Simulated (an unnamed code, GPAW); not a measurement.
# ZnBr2 (model structure): converging an optical spectrum

Numerical settings are varied one series at a time, to find where the response of ZnBr2 (model structure) stops changing. The cell is first relaxed with the unnamed code.

Method: DFT, PBE, plane-wave PAW (GPAW data sets), scalar-relativistic, RPA, optical limit, in GPAW 26.7.0.

## (1) Starting point

The cell holds 3 atoms: 2 Br and 1 Zn. Its edges and angles: a = 3.718 Å, b = 3.718 Å, c = 29.575 Å, α = 90.0°, β = 90.0°, γ = 60.0°. All Mn replaced by Zn in a single layer of MnBr2. Vacuum lies along c. The height across the vacuum is the one that the program set for its solve, not the one typed.

## (2) Relaxation

The structure was built or cut out here, so it is relaxed before any spectrum is computed.

input.yaml reads:

```yaml
crystal:
  lattice:
    - [3.7180892369, 5.8e-09, 0.0]
    - [1.8590446134, 3.2199597356, 0.0]
    - [0.0, 0.0, 19.00877751]
  atoms:
    - { symbol: Br, position: [0.6666666667, 0.6666666667, 0.42405312] }
    - { symbol: Br, position: [0.3333333333, 0.3333333333, 0.57594688] }
    - { symbol: Zn, position: [0.0, 0.0, 0.5] }
  periodic: [true, true, false]
kpoints:
  mp_grid: { grid: [7, 7, 1] }
scf:
  occupations: { method: fermi_dirac, width: 0.05 }
hamiltonian:
  xc: pbe
output:
  forces: true
  stress: true
relax:
  f_tol: 0.02
  max_steps: 50
  cell: {}
```

Command:

```bash
> dft run input.yaml --threads 1 --pin off --max-ram 5120MiB --backend cpu --events-out ev --progress --plain --runs-dir out
```

Numbers of over 12 decimals in the logs are rounded to 6 here.

The program printed:

```text
[...]
F+E_penalty+E_count = -8887.84861864 eV   max|allowed force component| = 1.031e-3 eV/Å   (the final SCF, on the basis selected at the relaxed cell)
  cell:  # Å, volume = 369.4587 Å³
    - [3.798026, 5.940651389875025e-9, 0]
    - [1.899013, 3.289187, 0]
    - [0, 0, 29.574629]
  atoms:
    - { symbol: Br, position: [0.666667, 0.666667, 0.271209] }
    - { symbol: Br, position: [0.333333, 0.333333, 0.371530] }
    - { symbol: Zn, position: [0, 0, 0.321370] }
[key lines of the parts left out:]
SCF converged after 7 iterations
Free energy (F): -8887.848619 eV
Fermi energy:    -5.295620 eV
P = ½ c Tr σ = 0.0004 N/m
```

Run time: 15 s. Hardware: 1 thread of Arm Neoverse V2, shared host; peak memory 0.48 GiB.

The relaxation ends with a largest force component of 0.0010 eV/Å.

## (3) Ground state

The self-consistent density comes first; it also tells whether there is a gap, which decides the occupations and the need for a Drude term.

The cell differs from the one that the last finished run ended in (c 29.575 → 19.009 Å).

gs.py reads:

```python
from ase import Atoms
from ase.dft.bandgap import bandgap
from gpaw import GPAW, PW, FermiDirac

atoms = Atoms(['Br', 'Br', 'Zn'],
              cell=[[3.798026133874, 0.000000005923, 0.000000000000],
                    [1.899013061807, 3.289187119134, 0.000000000000],
                    [0.000000000000, 0.000000000000, 19.008777510000]],
              scaled_positions=[[0.666666666667, 0.666666666667, 0.421958422900],
                                [0.333333333333, 0.333333333333, 0.578041577100],
                                [1.000000000000, 1.000000000000, 0.500000000000]],
              pbc=[True, True, False])
atoms.calc = GPAW(mode=PW(500), xc='PBE', kpts={'size': (7, 7, 1), 'gamma': True},
                  occupations=FermiDirac(0.05), maxiter=150, txt='gs.txt')
print('energy (eV)', atoms.get_potential_energy())
print('Fermi level (eV)', atoms.calc.get_fermi_level())
print('valence electrons', atoms.calc.get_number_of_electrons())
print('gap (eV)', bandgap(atoms.calc, output=None)[0])
print('direct gap (eV)', bandgap(atoms.calc, direct=True, output=None)[0])
atoms.calc.write('gs.gpw')
```

Command:

```bash
> OMP_NUM_THREADS=1 python gs.py
```

The program printed:

```text
__  _  _
 | _ |_)|_||  |
 |__||  | ||/\| - 26.7.0

Versions:
  Python: 3.12.14
  ASE:    3.29.0
  Numpy:  2.5.5
  Scipy:  1.18.1
  Libxc:  7.0.0

Input parameters:
  mode=PW(ecut=500.0),
  kpts=MonkhorstPack(size=(7, 7, 1), gamma=True),
  maxiter=150,
  occupations=Occupations(name='fermi-dirac', width=0.05, fixmagmom=False),
  xc=XC(name='PBE')

Diagonalizing LCAO Hamiltonian
Converting LCAO to pw mode

       Br
[...]
|         15 |         3.658 |     0.000 |
|         16 |         3.658 |     0.000 |

Gap: 3.520 eV
Transition (v -> c):
  (s=0, k=1, n=12, [0.14, 0.14, 0.00]) -> (s=0, k=0, n=13, [0.00, 0.00, 0.00])
Direct/indirect transitions are different
Direct gap: 3.551 eV
Transition at: (s=0, k=0, n=12, [0.00, 0.00, 0.00])
vacuum-level: 2.804  # V

--- standard output ---
energy (eV) -6.885394
Fermi level (eV) -2.171484
valence electrons 26.0
gap (eV) 3.519892
direct gap (eV) 3.551230
[key lines of the parts left out:]
Converged in 11 steps
Free energy:      -6.885394
dipole moment: (-10.568298, -6.101610, -0.000029)  # |e|*Ang
```

There is a gap, 3.52 eV on this mesh (points off the mesh can give less), so no carriers' term is needed.

## (4) Bands for the response

At the fixed density, many empty bands are solved on the mesh of the response, since the spectrum sums over them.

nscf.py reads:

```python
from ase.dft.bandgap import bandgap
from gpaw import GPAW, FermiDirac

calc = GPAW('gs.gpw').fixed_density(kpts={'size': (17, 17, 1), 'gamma': True}, nbands=67, convergence={'bands': 61},
                                    occupations=FermiDirac(0.001), txt='nscf.txt')
print('gap (eV)', bandgap(calc, output=None)[0])
print('direct gap (eV)', bandgap(calc, direct=True, output=None)[0])
print('top band over the Fermi level (eV)', min(calc.get_eigenvalues(kpt=k)[60] for k in range(len(calc.get_ibz_k_points()))) - calc.get_fermi_level())
calc.write('full.gpw', mode='all')
```

Command:

```bash
> OMP_NUM_THREADS=1 python nscf.py
```

The program printed:

```text
Diagonalizing LCAO Hamiltonian
Converting LCAO to pw mode
convergence criteria:
- Maximum integral of absolute [eigenst]ate change: 4e-08 eV^2 / valence electron
maximum number of iterations: 150

SCF iterations
|iter     |      energy | eigst |  dens |
|iter:   1||             | +3.93 |       |
|iter:   2||             | +2.61 |       |
|iter:   3||             | +1.79 |       |
[...]
|iter:  21||             | -7.08 |       |
|iter:  22||             | -7.26 |       |
|iter:  23||             | -7.52c|       |
SCF steps: 23
  __  _  _
 | _ |_)|_||  |
 |__||  | ||/\| - 26.7.0

Versions:
  Python: 3.12.14
  ASE:    3.29.0
  Numpy:  2.5.5
  Scipy:  1.18.1
  Libxc:  7.0.0

Input parameters:
  mode=PW(ecut=500.0),
  convergence={'bands': 61},
  gpts=array([ 20,  20, 100]),
  kpts=MonkhorstPack(size=(17, 17, 1), gamma=True),
  maxiter=150,
  nbands=67,
  occupations=Occupations(name='fermi-dirac', width=0.001, fixmagmom=False),
  parallel={},
  xc=XC(name='PBE')

--- standard output ---
gap (eV) 3.506212
direct gap (eV) 3.551230
top band over the Fermi level (eV) 20.601305
```

## (5) Dielectric function, RPA

Transitions between filled and empty bands, summed over the zone, give the optical response, so mesh, band count and broadening shape it.

The induced potential is part of this response.

df.py reads:

```python
from gpaw.response.df import DielectricFunction

df = DielectricFunction('full.gpw', frequencies={'type': 'nonlinear', 'domega0': 0.03, 'omega2': 8},
                        ecut=60,
                        eta=0.15,
                        nbands=61,
                        truncation='2D',
                        txt='df.txt')
for direction in ['x']:
    df.get_polarizability(xc='RPA', direction=direction, filename=f'df_{direction}.csv')
```

Command:

```bash
> OMP_NUM_THREADS=1 python df.py
```

The program printed:

```text
Using integrator: PointIntegrator
NonLinearFrequencyDescriptor(from 0.000 to 38.307 eV, 429 points)
Nonperiodic BCs:  [False False  True]
Using integrator: PointIntegrator
NonLinearFrequencyDescriptor(from 0.000 to 38.307 eV, 429 points)
Nonperiodic BCs:  [False False  True]

Calculating chi0 body with:
    Ground state adapter containing:
    Number of spins: 1
    Number of kpoints: 289
    Number of irreducible kpoints: 33
    Number of completely occupied states: 13
    Number of partially occupied states: 13

    Linear response parametrization:
    q_c: [0.0, 0.0, 0.0]
[...]
Calculating chi0 optical extensions with:
    Ground state adapter containing:
    Number of spins: 1
    Number of kpoints: 289
    Number of irreducible kpoints: 33
    Number of completely occupied states: 13
    Number of partially occupied states: 13

    Linear response parametrization:
    Number of frequency points: 429
    Planewave cutoff: 60.0
    Number of bands: 61
    Number of planewaves: 271
    Broadening (eta): 0.15
Integrating chi0 head and wings.

Symmetries of q_c:
    Direct symmetries (Uq -> q): 12
    Indirect symmetries (TUq -> q): 0
In total 12 allowed symmetries.

33 groups of equivalent kpoints. 88.581315% reduction.

Integral kind: spectral function wings
```

The absorbance of the free sheet, E ∥ x has structure finer than the step of the table below, so its rows give means over 0.5 eV, whole bins alone (the curve runs from 0 to 15.0 eV). Peaks (eV: height): 5.22: 9.27, 6.66: 13.6, 8.21: 9.95, 9.28: 10.2.

Values under the direct gap are tails of Lorentzian lines. The absorbance of the free sheet, E ∥ x by photon energy; means over each step:

| photon energy (eV) | absorbance of the free sheet, E ∥ x (%) |
| --- | --- |
| 0.5 | 0.00201 |
| 1.0 | 0.00799 |
| 1.5 | 0.0195 |
| 2.0 | 0.0401 |
| 2.5 | 0.0786 |
| 3.0 | 0.167 |
| 3.5 | 0.587 |
| 4.0 | 2.31 |
| 4.5 | 3.42 |
| 5.0 | 6.42 |
| 5.5 | 7.92 |
| 6.0 | 7.66 |
| 6.5 | 12.1 |
| 7.0 | 11.3 |
| 7.5 | 7.60 |
| 8.0 | 8.99 |
| 8.5 | 8.80 |
| 9.0 | 9.00 |
| 9.5 | 9.42 |
| 10.0 | 8.59 |
| 10.5 | 8.50 |
| 11.0 | 7.32 |
| 11.5 | 6.87 |
| 12.0 | 6.70 |
| 12.5 | 6.37 |
| 13.0 | 5.53 |
| 13.5 | 5.25 |
| 14.0 | 5.63 |
| 14.5 | 4.63 |

## (6) K-mesh of the sum at mesh points

A plain sum over mesh points converges slowly, because sharp features of the joint density of states are sampled at few places.

df.py is that of step 5.

Each run of this series follows a band step on its own mesh, and only the first axis is run.

| k-mesh of the sum at mesh points | static polarisability along x (Å) | against the last (%) | curve against the last (%) |
| --- | --- | --- | --- |
| 7×7×1 | 1.629 | +0.59 | 14.6 |
| 9×9×1 | 1.62 | +0.07 | 8.5 |
| 12×12×1 | 1.619 | -0.01 | 5.8 |
| 17×17×1 | 1.619 | +0.00 | 0.0 |

The curve's departure is the area between Im ε of a run and of the last, over the area under the last, as far as both reach.

The absorbance of the free sheet has structure finer than the step of the table below, so its rows give means over 0.5 eV, whole bins alone (the curve runs from 0 to 15.0 eV). Peaks (eV: height): 7×7×1 5.22: 8.97, 6.49: 12.7, 7.55: 10.6, 8.03: 10.9, 8.89: 10.2, 10.74: 9.41, 11.48: 7.57; 12×12×1 5.32: 9.24, 6.93: 14.1, 8.27: 10.0, 9.22: 10.3; 17×17×1 5.22: 9.27, 6.66: 13.6, 8.21: 9.95, 9.28: 10.2.

The runs together. The absorbance of the free sheet by photon energy; means over each step:

| photon energy (eV) | 7×7×1 (%) | 12×12×1 (%) | 17×17×1 (%) |
| --- | --- | --- | --- |
| 0.5 | 0.00206 | 0.00201 | 0.00201 |
| 1.0 | 0.00818 | 0.00799 | 0.00799 |
| 1.5 | 0.0201 | 0.0195 | 0.0195 |
| 2.0 | 0.0415 | 0.0401 | 0.0401 |
| 2.5 | 0.0826 | 0.0787 | 0.0786 |
| 3.0 | 0.184 | 0.167 | 0.167 |
| 3.5 | 0.837 | 0.621 | 0.587 |
| 4.0 | 2.07 | 2.19 | 2.31 |
| 4.5 | 3.34 | 3.41 | 3.42 |
| 5.0 | 7.24 | 6.43 | 6.42 |
| 5.5 | 7.11 | 8.04 | 7.92 |
| 6.0 | 8.56 | 7.65 | 7.66 |
| 6.5 | 12.0 | 11.8 | 12.1 |
| 7.0 | 8.82 | 11.8 | 11.3 |
| 7.5 | 9.44 | 7.25 | 7.60 |
| 8.0 | 9.71 | 8.98 | 8.99 |
| 8.5 | 8.02 | 8.79 | 8.80 |
| 9.0 | 9.69 | 9.10 | 9.00 |
| 9.5 | 8.97 | 9.39 | 9.42 |
| 10.0 | 8.06 | 8.48 | 8.59 |
| 10.5 | 9.01 | 8.65 | 8.50 |
| 11.0 | 7.36 | 7.29 | 7.32 |
| 11.5 | 6.81 | 6.87 | 6.87 |
| 12.0 | 6.47 | 6.64 | 6.70 |
| 12.5 | 6.59 | 6.40 | 6.37 |
| 13.0 | 5.59 | 5.50 | 5.53 |
| 13.5 | 4.93 | 5.33 | 5.25 |
| 14.0 | 5.89 | 5.50 | 5.63 |
| 14.5 | 4.56 | 4.69 | 4.63 |

Even the cheapest run, 7×7×1, lies within 1 % of the last. The curve still moves by 6 % between the last two runs.

## (7) Number of bands

Each empty band adds transitions at higher energy and a little to the static response.

df.py: that of step 6 with these lines changed.

```diff
@@ -5,3 +5,3 @@
                         eta=0.15,
-                        nbands=61,
+                        nbands=17,
                         truncation='2D',
```

The other runs of the series differ from it in this setting alone.

| number of bands | static polarisability along x (Å) | against the last (%) |
| --- | --- | --- |
| 17 bands | 1.317 | -18.69 |
| 20 bands | 1.479 | -8.66 |
| 27 bands | 1.588 | -1.90 |
| 42 bands | 1.612 | -0.45 |
| 61 bands | 1.619 | +0.00 |

The absorbance of the free sheet has structure finer than the step of the table below, so its rows give means over 0.2 eV, whole bins alone (the curve runs from 0 to 5.47 eV). Peaks (eV: height): 17 bands 5.27: 9.20; 27 bands 5.22: 9.12; 61 bands 5.22: 9.27.

The runs together. Table of absorbance of the free sheet by photon energy; means over each step:

| photon energy (eV) | 17 bands (%) | 27 bands (%) | 61 bands (%) |
| --- | --- | --- | --- |
| 0.2 | 3.0e-4 | 3.2e-4 | 3.2e-4 |
| 0.4 | 0.00115 | 0.00120 | 0.00120 |
| 0.6 | 0.00259 | 0.00270 | 0.00271 |
| 0.8 | 0.00468 | 0.00487 | 0.00488 |
| 1.0 | 0.00749 | 0.00779 | 0.00781 |
| 1.2 | 0.0111 | 0.0116 | 0.0116 |
| 1.4 | 0.0158 | 0.0164 | 0.0164 |
| 1.6 | 0.0216 | 0.0224 | 0.0224 |
| 1.8 | 0.0289 | 0.0299 | 0.0300 |
| 2.0 | 0.0381 | 0.0394 | 0.0395 |
| 2.2 | 0.0500 | 0.0515 | 0.0517 |
| 2.4 | 0.0652 | 0.0672 | 0.0674 |
| 2.6 | 0.0856 | 0.0880 | 0.0884 |
| 2.8 | 0.114 | 0.117 | 0.118 |
| 3.0 | 0.156 | 0.160 | 0.161 |
| 3.2 | 0.224 | 0.230 | 0.231 |
| 3.4 | 0.361 | 0.370 | 0.372 |
| 3.6 | 0.717 | 0.735 | 0.740 |
| 3.8 | 1.43 | 1.47 | 1.48 |
| 4.0 | 2.45 | 2.51 | 2.53 |
| 4.2 | 2.64 | 2.69 | 2.71 |
| 4.4 | 3.01 | 3.07 | 3.09 |
| 4.6 | 3.75 | 3.81 | 3.84 |
| 4.8 | 4.11 | 4.15 | 4.21 |
| 5.0 | 6.11 | 6.16 | 6.28 |
| 5.2 | 8.68 | 8.66 | 8.80 |

From 42 bands on, the result stays within 1 % of the last run.

## (8) Local-field cutoff

This series holds local fields. The dielectric matrix grows with this cutoff, and its cost grows faster.

df.py: that of step 7 with these lines changed.

```diff
@@ -3,5 +3,5 @@
 df = DielectricFunction('full.gpw', frequencies={'type': 'nonlinear', 'domega0': 0.03, 'omega2': 8},
-                        ecut=60,
+                        ecut=10,
                         eta=0.15,
-                        nbands=17,
+                        nbands=61,
                         truncation='2D',
```

The other runs of the series differ from it in this setting alone.

| local-field cutoff | static polarisability along x (Å) | against the last (%) | main peak (eV) | curve against the last (%) |
| --- | --- | --- | --- | --- |
| 10 eV | 1.929 | +20.23 | 6.58 | 22.7 |
| 20 eV | 1.652 | +2.95 | 6.61 | 6.4 |
| 40 eV | 1.632 | +1.73 | 6.61 | 4.2 |
| 60 eV | 1.619 | +0.92 | 6.66 | 1.7 |
| 100 eV | 1.604 | +0.00 | 6.69 | 0.0 |

The absorbance of the free sheet has structure finer than the step of the table below, so its rows give means over 0.5 eV, whole bins alone (the curve runs from 0 to 15.0 eV). Peaks (eV: height): 10 eV 5.22: 11.9, 6.60: 16.1, 8.15: 13.0, 9.15: 13.2; 40 eV 5.22: 9.72, 6.60: 13.3, 8.21: 9.86, 9.22: 10.2; 100 eV 5.27: 8.96, 6.71: 13.6, 8.21: 10.0, 9.28: 10.6.

The runs together. Absorbance of the free sheet against photon energy; means over each step:

| photon energy (eV) | 10 eV (%) | 40 eV (%) | 100 eV (%) |
| --- | --- | --- | --- |
| 0.5 | 0.00246 | 0.00206 | 0.00196 |
| 1.0 | 0.00976 | 0.00821 | 0.00780 |
| 1.5 | 0.0238 | 0.0201 | 0.0191 |
| 2.0 | 0.0488 | 0.0414 | 0.0390 |
| 2.5 | 0.0952 | 0.0815 | 0.0763 |
| 3.0 | 0.199 | 0.174 | 0.161 |
| 3.5 | 0.677 | 0.625 | 0.562 |
| 4.0 | 2.60 | 2.46 | 2.21 |
| 4.5 | 4.12 | 3.63 | 3.27 |
| 5.0 | 8.77 | 6.87 | 6.15 |
| 5.5 | 9.30 | 8.04 | 7.76 |
| 6.0 | 9.17 | 7.72 | 7.54 |
| 6.5 | 14.5 | 12.0 | 12.0 |
| 7.0 | 11.7 | 10.7 | 11.4 |
| 7.5 | 8.84 | 7.25 | 7.69 |
| 8.0 | 12.0 | 8.79 | 9.04 |
| 8.5 | 11.2 | 8.68 | 8.93 |
| 9.0 | 12.2 | 8.95 | 9.15 |
| 9.5 | 11.7 | 9.29 | 9.73 |
| 10.0 | 11.5 | 8.56 | 8.70 |
| 10.5 | 10.2 | 8.58 | 8.48 |
| 11.0 | 8.27 | 7.40 | 7.27 |
| 11.5 | 7.71 | 6.95 | 6.85 |
| 12.0 | 7.42 | 6.77 | 6.69 |
| 12.5 | 6.59 | 6.39 | 6.37 |
| 13.0 | 5.91 | 5.55 | 5.53 |
| 13.5 | 5.88 | 5.32 | 5.25 |
| 14.0 | 5.71 | 5.65 | 5.64 |
| 14.5 | 4.37 | 4.59 | 4.64 |

From 60 eV on, the result stays within 1 % of the last run. The whole curve is within 5 % from 40 eV on.

## (9) What came out

- k-mesh of the sum at mesh points: 7×7×1 (1.629 Å)
- number of bands: 42 bands (1.612 Å)
- local-field cutoff: 60 eV (1.619 Å)

Settings that hold the static response within 1 %: local-field cutoff: 60 eV; number of bands: 42 bands; k-mesh of the sum at mesh points: 7×7×1. The static response is most sensitive to the local-field cutoff, where the cheapest run is off by 20.2 %. For the whole curve within 5 %: local-field cutoff: 40 eV. Converging each setting alone doesn't prove that they hold together. Convergence concerns the numerics only. Excitons and phonon-assisted transitions are missing; PBE gaps are as a rule too small, which pulls the onset down and the polarisability up. The sum runs over mesh points, so small or evenly spaced maxima can still be ripples of the mesh. GPAW gives the polarisability directly, with the Coulomb interaction cut off across the sheet. The mesh misses the corner K of the hexagonal zone, so gaps read from it can be too wide where band edges lie there. In this version of GPAW the matrix elements of the optical limit are incomplete, which can lower ε − 1 by up to a tenth where first-row anions or d states rule, and shift it by more in d metals. Besides steps told in other documents, this task had 1 step that the program refused or didn't finish; those not told in a step above aren't shown.

[Machine, clock and banner lines and Python warnings are left out of the logs.]

[Logs are printed without paths, hosts, clocks, repeated set-up lines and the standing remarks that a program may print on its own settings, such as how far it seeks lower states.]

[Hosts, paths, dates, database ids (printed as entryN), source tags and the programs' standing remarks are cut or masked in the printed files.]
